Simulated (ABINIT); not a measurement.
# Beyond one shot: BaO (Fm-3m), part 3 of 3

Wanted: G0W0 and self-consistent gaps of BaO (Fm-3m), with the cost of the cycles.

ABINIT 10.8.3; LDA and many-body steps on it, plane waves. Known limits of the many-body steps: not at the basis limit; no spin-orbit coupling; coarse k mesh.

So far. Step 10 (evGW, cycle 1): Against G0W0 in ABINIT (4×4×4 mesh, 46 bands, screening to 106.1 eV, Godby-Needs plasmon pole), the gap moves by +0.606 eV. Step 13 (evGW, cycle 2): Against the cycle before, the gap moves by +0.070 eV.

The database entry behind the starting cell differs from later determinations by our own check (about 0.7 % short), so it need not match the best structure at ambient conditions.

**15. Screening, 4×4×4 mesh, 46 bands, screening to 106.1 eV**

This step: RPA screening on LDA from quasiparticle energies, plane waves, norm-conserving pseudopotentials.

Input file run.abi:

```
acell 3*1.0 Angstrom
rprim 
  -0.000000000000 2.750000000000 2.750000000000
  2.750000000000 -0.000000000000 2.750000000000
  2.750000000000 2.750000000000 -0.000000000000
ntypat 2
znucl 56 8
natom 2
typat 1 2
xred 
  0.000000000000 0.000000000000 0.000000000000
  0.500000000000 0.500000000000 0.500000000000
pp_dirpath "pseudos"
pseudos "Ba.upf, O.upf"
ecut 36
ngkpt 4 4 4
nshiftk 1
shiftk 0 0 0
kptopt 1
chksymbreak 0
istwfk *1
occopt 1
irdwfk 1
optdriver 3
nband 46
ecuteps 3.9
inclvkb 2
awtr 1
symchi 1
irdqps 1
gwcalctyp 10
nqptdm 7
qptdm 
  0.2500000000 0.0000000000 0.0000000000
  0.5000000000 0.0000000000 0.0000000000
  0.2500000000 0.2500000000 0.0000000000
  0.5000000000 0.2500000000 0.0000000000
  -0.2500000000 0.2500000000 0.0000000000
  0.5000000000 0.5000000000 0.0000000000
  -0.2500000000 0.5000000000 0.2500000000
indata_prefix "in"
outdata_prefix "out"
tmpdata_prefix "tmp"
```

Input file mrgscr.stdin:

```
2
merged
q0_SCR
out_SCR
1
```

Run with:

```bash
$ OMP_NUM_THREADS=1 mpirun -n 4 abinit run.abi > log; mrgscr < mrgscr.stdin
```

Numbers of over 12 decimals in the logs are rounded to 6 here.

Log:

```text
.Version 10.8.3 of ABINIT. v10.8.2 released Aug 2026.

 Symmetries : space group Fm -3 m (#225); Bravais cF (face-center cubic)
[... echo of the input left out ...]
== DATASET  1 ==================================================================
-   mpi_nproc: 4, omp_nthreads: 1 (-1 if OMP is not activated)

--- !DatasetInfo
iteration_state: {dtset: 1, }
dimensions: {natom: 2, nkpt: 8, mband: 46, nsppol: 1, nspinor: 1, nspden: 1, mpw: 2914, }
cutoff_energies: {ecut:  36.0, pawecutdg:  -1.0, }
[...]
q-point number  1        q = ( 0.250000, 0.000000, 0.000000) [r.l.u.]
--------------------------------------------------------------------------------
[... chi0 elements left out ...]
  Average fulfillment of the sum rule on Im[epsilon] for q-point    2 :     90.33  [%]

--------------------------------------------------------------------------------
  q-point number  2        q = ( 0.500000, 0.000000, 0.000000) [r.l.u.]
--------------------------------------------------------------------------------
[... chi0 elements left out ...]
  Average fulfillment of the sum rule on Im[epsilon] for q-point    3 :     79.72  [%]

 [... 5 further q-points ...]
```

The job ended after 6.7 s (4 MPI ranks of Arm Neoverse V1, shared host; peak memory 0.48 GiB; 26 s of CPU time).

Numbers from this step:

| Item | Value |
| --- | --- |
| plasma frequency | 23.03 eV |
| plane waves in the screening matrix | 113 |

This screening reads the quasiparticle levels of the cycle before.

**16. evGW, cycle 3**

This step: evGW on LDA, plane waves, norm-conserving pseudopotentials.

run.abi: that of step 15 with these lines changed.

```diff
@@ -23,12 +23,10 @@
 irdwfk 1
-optdriver 3
+optdriver 4
 nband 46
-ecuteps 3.9
-inclvkb 2
-awtr 1
-symchi 1
-irdqps 1
 gwcalctyp 10
-nqptdm 7
-qptdm 
+ecutsigx 36
+symsigma 1
+nkptgw 8
+kptgw 
+  0.0000000000 0.0000000000 0.0000000000
   0.2500000000 0.0000000000 0.0000000000
@@ -40,2 +38,15 @@
   -0.2500000000 0.5000000000 0.2500000000
+bdgw 
+  1 12
+  1 12
+  1 12
+  1 12
+  1 12
+  1 12
+  1 12
+  1 12
+ecuteps 3.9
+irdscr 1
+ppmodel 1
+irdqps 1
 indata_prefix "in"
```

Run with:

```bash
$ OMP_NUM_THREADS=1 mpirun -n 4 abinit run.abi > log
```

Log:

```text
.Version 10.8.3 of ABINIT. v10.8.2 released Aug 2026.

 Symmetries : space group Fm -3 m (#225); Bravais cF (face-center cubic)
[... echo of the input left out ...]
== DATASET  1 ==================================================================
-   mpi_nproc: 4, omp_nthreads: 1 (-1 if OMP is not activated)

--- !DatasetInfo
iteration_state: {dtset: 1, }
dimensions: {natom: 2, nkpt: 8, mband: 46, nsppol: 1, nspinor: 1, nspden: 1, mpw: 2914, }
cutoff_energies: {ecut:  36.0, pawecutdg:  -1.0, }
[...]
.  kptgw no:  3; Maximum DeltaE = (  -0.450   0.095) for band index:  1
[...]
.  kptgw no:  7; Maximum DeltaE = (  -0.838   0.016) for band index:  1
.  kptgw no:  8; Maximum DeltaE = (   0.211   0.008) for band index:  1

== END DATASET(S) ==============================================================
================================================================================

 -outvars: echo values of variables after computation  --------
           etotal      0.0000000000E+00
            nband          46
             nkpt           8
          spgroup         225
 [... the other variables as echoed above ...]

 Calculation completed.
```

It took 25 s on 4 MPI ranks; peak memory 0.9 GiB.

This step gave:

```yaml
quasiparticle_gap_on_the_mesh: 3.778 eV
gap_of_the_density_functional_on_the_mesh: 1.801 eV
k_of_the_valence_top: 0.5, 0.5, 0
k_of_the_conduction_bottom: 0.5, 0.5, 0
least_direct_quasiparticle_gap_on_the_computed_points: 3.778 eV
```

Against the cycle before, the gap moves by +0.008 eV.

**17. Side by side**

Times are wall times on 4 MPI ranks of Arm Neoverse V1, shared host, good to a factor of about two. A run's time includes the screening step that it read.

| run | mesh | bands | screening cutoff (eV) | DFT gap (eV) | gap on the mesh (eV) | direct (eV) | ε∞ used | time |
| --- | --- | --- | --- | --- | --- | --- | --- | --- |
| G0W0 | 4×4×4 | 46 | 106.1 | 1.801 | 3.094 | 3.094 | 4.35 | 11 s |
| evGW0, cycle 1 | 4×4×4 | 46 | 106.1 | 1.801 | 3.364 | 3.364 | 4.35 | 32 s |
| evGW0, cycle 2 | 4×4×4 | 46 | 106.1 | 1.801 | 3.299 | 3.299 | 4.35 | 32 s |
| evGW0, cycle 3 | 4×4×4 | 46 | 106.1 | 1.801 | 3.296 | 3.296 | 4.35 | 32 s |
| evGW, cycle 1 | 4×4×4 | 46 | 106.1 | 1.801 | 3.700 | 3.700 | 3.68 | 34 s |
| evGW, cycle 2 | 4×4×4 | 46 | 106.1 | 1.801 | 3.770 | 3.770 | 3.56 | 34 s |
| evGW, cycle 3 | 4×4×4 | 46 | 106.1 | 1.801 | 3.778 | 3.778 | 3.55 | 34 s |

**18. Results**

```json
{"G0W0": "3.094 eV", "evGW0, cycle 1": "3.364 eV", "evGW0, cycle 2": "3.299 eV", "evGW0, cycle 3": "3.296 eV", "evGW, cycle 1": "3.700 eV", "evGW, cycle 2": "3.770 eV", "evGW, cycle 3": "3.778 eV", "known limits": "not at the basis limit; no spin-orbit coupling; coarse k mesh"}
```

What this shows: Only the bands that the input lists are updated; the others, empty or deep, keep the functional's energies or take a rigid shift. The evGW loop starts from the last levels of evGW0, so its cycles and time come on top of those. evGW0 ends at 3.30 eV, +0.20 eV from G0W0, after 3 cycles that took 73 s beside the first screening; the last moved the gap by 0.003 eV. evGW ends at 3.78 eV, +0.68 eV from G0W0, after 3 cycles that took 1.7 min beside the first screening; the last moved the gap by 0.008 eV. The first cycle of evGW0 takes the full correction, without the factor Z, so it overshoots the one-shot value. Bands and cutoff are finite, so the gap is not at the basis limit. The miss can reach some tenths of an eV and take either sign; the mesh is an error of its own. The 4×4×4 mesh is coarse for this cell, which bears on the long-range parts of exchange and screening. In the updated screening the q = 0 part is built from Kohn-Sham bands under a rigid shift, the other q from the quasiparticle levels. The many-body steps are scalar-relativistic: spin-orbit coupling is not in them.

[Paths, hosts, dates, memory and timing lines, banners, echoed tables and standing remarks are left out of the program output.]

[Logs are printed without paths, hosts, clocks, repeated set-up lines and the standing remarks that a program may print on its own settings, such as how far it seeks lower states.]

[Runs of the session that timed out or met a known fault of the program may be left out.]

[Hosts, paths, dates, database ids (printed as entryN), source tags and the programs' standing remarks are cut or masked in the printed files.]

[G0W0 gaps are taken among the corrected bands and points alone; a level outside them can change the order at an edge.]

[Where the unnamed code stands beside ABINIT at settings called matched, ABINIT's density can come from a denser mesh and the files from another edition; pairs whose starting gaps differed by over 0.03 eV were left out, so agreement reads better than it is.]
